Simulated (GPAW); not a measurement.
**FeS2 (Pa-3): G0W0 on several meshes in GPAW**

Wanted: mesh dependence and cost of G0W0 for FeS2 (Pa-3).

Main program and level: GPAW 26.7.0; PBE and many-body steps on it, plane waves.

**1. The structure**

The structure is cubic, space group Pa-3 (No. 205). The conventional cell has a = 5.418 Å, b = 5.418 Å, c = 5.418 Å, α = 90.00°, β = 90.00°, γ = 90.00°. Fe has 6 S at 2.26 Å nearest. S has 1 S at 2.16 Å and 3 Fe at 2.26 Å nearest. Farther neighbours and most contacts between anions are not listed.

Coordinates:

```cif
data_structure
_symmetry_space_group_name_H-M 'Pa-3'
_symmetry_Int_Tables_number 205
_cell_length_a 5.4178
_cell_length_b 5.4178
_cell_length_c 5.4178
_cell_angle_alpha 90.000
_cell_angle_beta 90.000
_cell_angle_gamma 90.000
_cell_volume 159.03
loop_
_atom_site_label
_atom_site_type_symbol
_atom_site_symmetry_multiplicity
_atom_site_Wyckoff_symbol
_atom_site_fract_x
_atom_site_fract_y
_atom_site_fract_z
_atom_site_occupancy
Fe1 Fe 4 a 0.00000 0.00000 0.00000 1
S1 S 8 c 0.38482 0.38482 0.38482 1
```

The cell and positions come from the Crystallography Open Database and are kept as given unless a step says otherwise.

**2. Empty states on the mesh, 4×4×4 mesh, 371 bands**

This step: GPAW 26.7.0; DFT, PBE, plane waves, PAW.

The sums over transitions need many empty states on a uniform mesh; this step solves for them.

Contents of run.py:

```python
import json
import numpy as np
from gpaw.mpi import world
from gpaw import GPAW

calc = GPAW('gs.gpw').fixed_density(kpts={'size': (4, 4, 4), 'gamma': True},
    nbands=432,
    convergence={'bands': 371},
    txt='nscf.txt')
calc.write('full.gpw', mode='all')
res = {}
kpts = calc.get_ibz_k_points()
res['kpts'] = kpts
res['eigenvalues'] = [calc.get_eigenvalues(kpt=k) for k in range(len(kpts))]
res['n_electrons'] = calc.get_number_of_electrons()

if world.rank == 0:
    with open('result.json', 'w') as f:
        json.dump(res, f, default=lambda x: x.tolist())
```

The run is started by

```console
$ mpirun -n 4 gpaw python run.py
```

Numbers of over 12 decimals in the logs are rounded to 6 here.

What it wrote:

```text
Diagonalizing LCAO Hamiltonian
Converting LCAO to pw mode
convergence criteria:
- Maximum integral of absolute [eigenst]ate change: 4e-08 eV^2 / valence electron
maximum number of iterations: 100

SCF iterations
|iter     |     time |      energy | eigst |  dens |
|iter:   1|  |             | +4.36 |       |
|iter:   2|  |             | +3.22 |       |
|iter:   3|  |             | +2.02 |       |
[...]
|iter:  14|  |             | -6.71 |       |
|iter:  15|  |             | -7.24 |       |
|iter:  16|  |             | -7.59c|       |
SCF steps: 16
  __  _  _
 | _ |_)|_||  |
 |__||  | ||/\| - 26.7.0

Input parameters:
  mode=PW(ecut=600.0),
  convergence={'bands': 371},
  gpts=array([32, 32, 32]),
  kpts=MonkhorstPack(size=(4, 4, 4), gamma=True),
  maxiter=100,
  nbands=432,
  occupations=Occupations(name='fermi-dirac', width=0.001, fixmagmom=False),
  parallel={},
  xc=XC(name='PBE')
# Writing to full.gpw (mode='all')
  [... matrices ...]

timing:  # [seconds]
  Total: 0.505  # ━━━━━━━━━━━━━━━━━━━━━━━━━━━━━━━━━━━━━━━━━━━━━━━━━━━━━━━━━━━
```

Run time: 6.5 min. Hardware: 4 MPI ranks of AMD EPYC 7R43, shared host; peak memory 2 GiB.

This step gave:

```yaml
gap: 0.5985 eV
k_of_the_valence_top: 0.25, 0.25, 0
k_of_the_conduction_bottom: 0, 0, 0
least_direct_gap: 0.6297 eV
k_points_computed: 14
lowest_point_of_the_top_converged_band_above_the_valence_top: 79.2591 eV
```

On this mesh the gap is 0.599 eV.

**3. 4×4×4**

Now the one-shot GW correction: screening in the RPA, then the self-energy of the levels asked for.

This step: G0W0 on PBE, plane waves, PAW.

Contents of run.py:

```python
import json
import numpy as np
from gpaw.mpi import world
from gpaw.response.g0w0 import G0W0

gw = G0W0('full.gpw',
    filename='gw',
    kpts=[0, 4],
    bands=(38, 42),
    ecut=60,
    nbands=167,
    integrate_gamma='WS',
    ppa=True)
gw.calculate()
res = {mode: {k: v for k, v in r.items() if k != 'sigma_eskwn'}
       for mode, r in gw.all_results.items()}

if world.rank == 0:
    with open('result.json', 'w') as f:
        json.dump(res, f, default=lambda x: x.tolist())
```

The run is started by

```console
$ mpirun -n 4 gpaw python run.py
```

What it wrote:

```text
Using integrator: PointIntegrator
FrequencyGridDescriptor(from 0.000+0.000j to 0.000+27.211j eV, 2 points)
Nonperiodic BCs:  [False False False]
Using integrator: PointIntegrator
FrequencyGridDescriptor(from 0.000+0.000j to 0.000+27.211j eV, 2 points)
Nonperiodic BCs:  [False False False]
  ___  _ _ _
 |   || | | |
 | | || | | |
 |__ ||_____|
 |___|

BZ k-points: Symmetries present (total): 6

  [... matrices ...]
64 k-points: 4 x 4 x 4 Monkhorst-Pack grid + [1/8,1/8,1/8]
14 k-points in the irreducible part of the Brillouin zone
       k-points in crystal coordinates                weights
   0:     0.00000000    0.00000000    0.00000000          1/64
   1:     0.25000000    0.00000000   -0.25000000          6/64
   2:     0.25000000    0.00000000    0.00000000          6/64
   3:     0.25000000    0.25000000   -0.25000000          6/64
   4:     0.25000000    0.25000000    0.00000000          6/64
   5:     0.25000000    0.25000000    0.25000000          2/64
   6:     0.50000000    0.00000000    0.00000000          3/64
   7:     0.50000000    0.00000000    0.25000000          6/64
   8:     0.50000000    0.25000000   -0.25000000          6/64
   9:     0.50000000    0.25000000    0.00000000          6/64
          ...
  13:     0.50000000    0.50000000    0.50000000          1/64

Distributing spins, k-points and bands (1 x 2 x 4) over 4 processes
Number of blocks: 1

Quasi particle states:
k-points (IBZ indices): [0, 4]
Band range: (38, 42)
  [... matrices ...]
Computational parameters:
Plane wave cut-off: 60 eV
Number of bands: 167
Coulomb cutoff: None
Broadening: 0.1 eV

fxc modes: GW
Kernel: RPA
Using Godby-Needs plasmon-pole approximation:
  Fitting energy: i*E0, E0 = 1.000 Hartree
Summing all q:

Calculating screened Coulomb potential
No Coulomb truncation
FrequencyGridDescriptor(from 0.000+0.000j to 0.000+27.211j eV, 2 points)
Removing empty qpoint cache files...

Calculating chi0 body with:
    Ground state adapter containing:
    Number of spins: 1
    Number of kpoints: 64
    Number of irreducible kpoints: 14
    Number of completely occupied states: 40
    Number of partially occupied states: 40
    Occupied states memory: 20.0 M / cpu

    Linear response parametrization:
    q_c: [0.0, 0.0, 0.0]
    Number of frequency points: 2
    Planewave cutoff: 60.0
    Number of bands: 167
    Number of planewaves: 171
    Broadening (eta): 1e-06
    comm.size: 4
    kncomm.size: 4
    blockcomm.size: 1

    Memory estimate of potentially large arrays:
        chi0_wGG: 0.892365 M / cpu
Integrating chi0 body.

Symmetries of q_c:
    Direct symmetries (Uq -> q): 6
    Indirect symmetries (TUq -> q): 0
In total 6 allowed symmetries.

  [... matrices ...]
14 groups of equivalent kpoints. 78.125% reduction.

Integral kind: response function
Integrating chi0 head and wings.

Symmetries of q_c:
    Direct symmetries (Uq -> q): 6
    Indirect symmetries (TUq -> q): 0
In total 6 allowed symmetries.

  [... matrices ...]
14 groups of equivalent kpoints. 78.125% reduction.

Integral kind: response function wings

Calculating chi0 body with:
    Ground state adapter containing:
    Number of spins: 1
    Number of kpoints: 64
    Number of irreducible kpoints: 14
    Number of completely occupied states: 40
    Number of partially occupied states: 40
    Occupied states memory: 20.0 M / cpu

    Linear response parametrization:
[... the further q-points ...]

Results:
f:      Occupation numbers
eps:     KS-eigenvalues [eV]
vxc:     KS vxc [eV]
exx:     Exact exchange [eV]
sigma:   Self-energies [eV]
dsigma:  Self-energy derivatives
Z:       Renormalization factors
qp:      QP-energies [eV]

k-point 0 (0): (0.000, 0.000, 0.000)                GW
band       f     eps     vxc     exx   sigma  dsigma       Z      qp
                                                                   GW
  38   1.000   9.319 -28.598 -31.357   3.972  -0.414   0.707  10.177
  39   1.000   9.582 -29.849 -35.530   6.638  -0.451   0.689  10.241
  40   0.000  10.212 -14.302 -10.511  -2.993  -0.255   0.797  10.848
  41   0.000  11.174 -30.312 -25.437  -3.093  -0.408   0.710  12.441

k-point 1 (4): (0.250, 0.250, 0.000)                GW
band       f     eps     vxc     exx   sigma  dsigma       Z      qp
                                                                   GW
  38   1.000   9.453 -27.938 -32.386   5.401  -0.420   0.704  10.124
  39   1.000   9.613 -29.088 -34.301   6.156  -0.437   0.696  10.269
  40   0.000  10.851 -24.932 -20.182  -3.241  -0.355   0.738  11.965
  41   0.000  11.124 -28.227 -22.948  -3.519  -0.385   0.722  12.394
```

Run time: 7.7 min. Hardware: 4 MPI ranks; peak memory 3.3 GiB; 31 min of CPU time.

This step gave:

```yaml
g0w0_gap_on_the_points_computed: 0.5783 eV
least_direct_g0w0_gap_on_the_computed_points: 0.6063 eV
z_at_the_valence_top: 0.6961
z_at_the_conduction_bottom: 0.7971
starting_gap_on_the_mesh: 0.5985 eV
k_of_the_valence_top: 0.25, 0.25, 0
k_of_the_conduction_bottom: 0, 0, 0
```

The gap on the mesh goes from 0.60 eV to 0.58 eV, a correction of −0.02 eV.

**4. Empty states on the mesh, 2×2×2 mesh, 177 bands**

This step: DFT, PBE, plane waves, PAW.

Contents of run.py:

```python
import json
import numpy as np
from gpaw.mpi import world
from gpaw import GPAW

calc = GPAW('gs.gpw').fixed_density(kpts={'size': (2, 2, 2), 'gamma': True},
    nbands=206,
    convergence={'bands': 177},
    txt='nscf.txt')
calc.write('full.gpw', mode='all')
res = {}
kpts = calc.get_ibz_k_points()
res['kpts'] = kpts
res['eigenvalues'] = [calc.get_eigenvalues(kpt=k) for k in range(len(kpts))]
res['n_electrons'] = calc.get_number_of_electrons()

if world.rank == 0:
    with open('result.json', 'w') as f:
        json.dump(res, f, default=lambda x: x.tolist())
```

The run is started by

```console
$ mpirun -n 4 gpaw python run.py
```

What it wrote:

```text
Diagonalizing LCAO Hamiltonian
Converting LCAO to pw mode
convergence criteria:
- Maximum integral of absolute [eigenst]ate change: 4e-08 eV^2 / valence electron
maximum number of iterations: 100

SCF iterations
|iter     |     time |      energy | eigst |  dens |
|iter:   1|  |             | +3.86 |       |
|iter:   2|  |             | +2.64 |       |
|iter:   3|  |             | +1.99 |       |
[...]
|iter:  15|  |             | -7.02 |       |
|iter:  16|  |             | -7.39 |       |
|iter:  17|  |             | -7.78c|       |
SCF steps: 17
  __  _  _
 | _ |_)|_||  |
 |__||  | ||/\| - 26.7.0

Input parameters:
  mode=PW(ecut=600.0),
  convergence={'bands': 177},
  gpts=array([32, 32, 32]),
  kpts=MonkhorstPack(size=(2, 2, 2), gamma=True),
  maxiter=100,
  nbands=206,
  occupations=Occupations(name='fermi-dirac', width=0.001, fixmagmom=False),
  parallel={},
  xc=XC(name='PBE')
# Writing to full.gpw (mode='all')
  [... matrices ...]

timing:  # [seconds]
  Total: 0.120  # ━━━━━━━━━━━━━━━━━━━━━━━━━━━━━━━━━━━━━━━━━━━━━━━━━━━━━━━━━━━
```

Wall time 35 s (4 MPI ranks); peak memory 1.3 GiB; 2.3 min of CPU time.

This step gave:

```
gap                                                           : 0.6036 eV
k of the valence top                                          : 0.5, 0, 0
k of the conduction bottom                                    : 0, 0, 0
least direct gap                                              : 0.6297 eV
k points computed                                             : 4
lowest point of the top converged band, above the valence top : 38.00 eV
```

On this mesh the gap is 0.604 eV.

**5. 2×2×2**

This step: G0W0 on PBE, plane waves, PAW.

Contents of run.py:

```python
import json
import numpy as np
from gpaw.mpi import world
from gpaw.response.g0w0 import G0W0

gw = G0W0('full.gpw',
    filename='gw',
    kpts=[0, 1],
    bands=(38, 42),
    ecut=60,
    nbands=167,
    integrate_gamma='WS',
    ppa=True)
gw.calculate()
res = {mode: {k: v for k, v in r.items() if k != 'sigma_eskwn'}
       for mode, r in gw.all_results.items()}

if world.rank == 0:
    with open('result.json', 'w') as f:
        json.dump(res, f, default=lambda x: x.tolist())
```

The run is started by

```console
$ mpirun -n 4 gpaw python run.py
```

What it wrote:

```text
Using integrator: PointIntegrator
FrequencyGridDescriptor(from 0.000+0.000j to 0.000+27.211j eV, 2 points)
Nonperiodic BCs:  [False False False]
Using integrator: PointIntegrator
FrequencyGridDescriptor(from 0.000+0.000j to 0.000+27.211j eV, 2 points)
Nonperiodic BCs:  [False False False]
  ___  _ _ _
 |   || | | |
 | | || | | |
 |__ ||_____|
 |___|

BZ k-points: Symmetries present (total): 6

  [... matrices ...]
8 k-points: 2 x 2 x 2 Monkhorst-Pack grid + [1/4,1/4,1/4]
4 k-points in the irreducible part of the Brillouin zone
       k-points in crystal coordinates                weights
   0:     0.00000000    0.00000000    0.00000000          1/8
   1:     0.50000000    0.00000000    0.00000000          3/8
   2:     0.50000000    0.50000000    0.00000000          3/8
   3:     0.50000000    0.50000000    0.50000000          1/8

Distributing spins, k-points and bands (1 x 2 x 4) over 4 processes
Number of blocks: 1

Quasi particle states:
k-points (IBZ indices): [0, 1]
Band range: (38, 42)
  [... matrices ...]
Computational parameters:
Plane wave cut-off: 60 eV
Number of bands: 167
Coulomb cutoff: None
Broadening: 0.1 eV

fxc modes: GW
Kernel: RPA
Using Godby-Needs plasmon-pole approximation:
  Fitting energy: i*E0, E0 = 1.000 Hartree
Summing all q:

Calculating screened Coulomb potential
No Coulomb truncation
FrequencyGridDescriptor(from 0.000+0.000j to 0.000+27.211j eV, 2 points)
Removing empty qpoint cache files...

Calculating chi0 body with:
    Ground state adapter containing:
    Number of spins: 1
    Number of kpoints: 8
    Number of irreducible kpoints: 4
    Number of completely occupied states: 40
    Number of partially occupied states: 40
    Occupied states memory: 20.0 M / cpu

    Linear response parametrization:
    q_c: [0.0, 0.0, 0.0]
    Number of frequency points: 2
    Planewave cutoff: 60.0
    Number of bands: 167
    Number of planewaves: 171
    Broadening (eta): 1e-06
    comm.size: 4
    kncomm.size: 4
    blockcomm.size: 1

    Memory estimate of potentially large arrays:
        chi0_wGG: 0.892365 M / cpu
Integrating chi0 body.

Symmetries of q_c:
    Direct symmetries (Uq -> q): 6
    Indirect symmetries (TUq -> q): 0
In total 6 allowed symmetries.

  [... matrices ...]
4 groups of equivalent kpoints. 50.0% reduction.

Integral kind: response function
Integrating chi0 head and wings.

Symmetries of q_c:
    Direct symmetries (Uq -> q): 6
    Indirect symmetries (TUq -> q): 0
In total 6 allowed symmetries.

  [... matrices ...]
4 groups of equivalent kpoints. 50.0% reduction.

Integral kind: response function wings

Calculating chi0 body with:
    Ground state adapter containing:
    Number of spins: 1
    Number of kpoints: 8
    Number of irreducible kpoints: 4
    Number of completely occupied states: 40
    Number of partially occupied states: 40
    Occupied states memory: 20.0 M / cpu

    Linear response parametrization:
    q_c: [0.5, 0.0, 0.0]
[... the further q-points ...]

Results:
f:      Occupation numbers
eps:     KS-eigenvalues [eV]
vxc:     KS vxc [eV]
exx:     Exact exchange [eV]
sigma:   Self-energies [eV]
dsigma:  Self-energy derivatives
Z:       Renormalization factors
qp:      QP-energies [eV]

k-point 0 (0): (0.000, 0.000, 0.000)                GW
band       f     eps     vxc     exx   sigma  dsigma       Z      qp
                                                                   GW
  38   1.000   9.319 -28.598 -31.430   4.021  -0.413   0.708  10.160
  39   1.000   9.582 -29.849 -35.544   6.636  -0.450   0.690  10.231
  40   0.000  10.212 -14.302 -10.244  -3.248  -0.256   0.796  10.857
[...]
k-point 1 (1): (0.500, 0.000, 0.000)                GW
band       f     eps     vxc     exx   sigma  dsigma       Z      qp
                                                                   GW
[...]
40   0.000  11.180 -25.957 -20.180  -4.065  -0.364   0.733  12.435
  41   0.000  11.180 -25.957 -20.180  -4.065  -0.364   0.733  12.435
```

Elapsed: 29 s, on 4 MPI ranks; peak memory 1.7 GiB.

Numbers from this step:

- G0W0 gap on the points computed: 0.5820 eV
- least direct G0W0 gap on the computed points: 0.6263 eV
- Z at the valence top: 0.7045
- Z at the conduction bottom: 0.7959
- starting gap on the mesh: 0.6036 eV
- k of the valence top: 0.5, 0, 0
- k of the conduction bottom: 0, 0, 0

Against G0W0 in GPAW (4×4×4 mesh, 167 bands, screening to 60 eV, Godby-Needs plasmon pole), the gap moves by +0.004 eV.

**6. The runs together**

Times are wall times on 4 MPI ranks of AMD EPYC 7R43, shared host, good to a factor of about two.

```
  run   mesh  bands  screening cutoff (eV)  DFT gap (eV)  gap on the mesh (eV)  direct (eV)     time
4×4×4  4×4×4    167                     60         0.599                 0.578        0.606  7.7 min
2×2×2  2×2×2    167                     60         0.604                 0.582        0.626     29 s
```

**7. Results**

| Item | Value |
| --- | --- |
| 4×4×4 | 0.578 eV |
| 2×2×2 | 0.582 eV |
| known limits | not at the basis limit; no spin polarisation; d states lean on the start; coarse k mesh |

What this shows: 2×2×2: +0.004 eV against 4×4×4, +0.005 eV of it in the start. Bands and cutoff are finite, so the gap is not at the basis limit. The miss can reach some tenths of an eV and take either sign; the mesh is an error of its own. These stock PAW sets were not made for GW. In the G0W0 runs levels were corrected at 2 k points alone, so a gap called «on the mesh» is the least over those, and an edge elsewhere would be missed. The 4×4×4 mesh is coarse for this cell, which bears on the long-range parts of exchange and screening. The runs have no spin polarisation. For a closed low-spin shell that is the natural state; where a d or f shell is open it is a constraint, and the gap is then not the crystal's own. With d states at the gap, one-shot GW leans hard on its start.

[Paths, hosts, dates, memory and timing lines, banners, echoed tables and standing remarks are left out of the program output.]

[Logs are printed without paths, hosts, clocks, repeated set-up lines and the standing remarks that a program may print on its own settings, such as how far it seeks lower states.]

[Runs of the session that timed out or met a known fault of the program may be left out.]

[Hosts, paths, dates, database ids (printed as entryN), source tags and the programs' standing remarks are cut or masked in the printed files.]
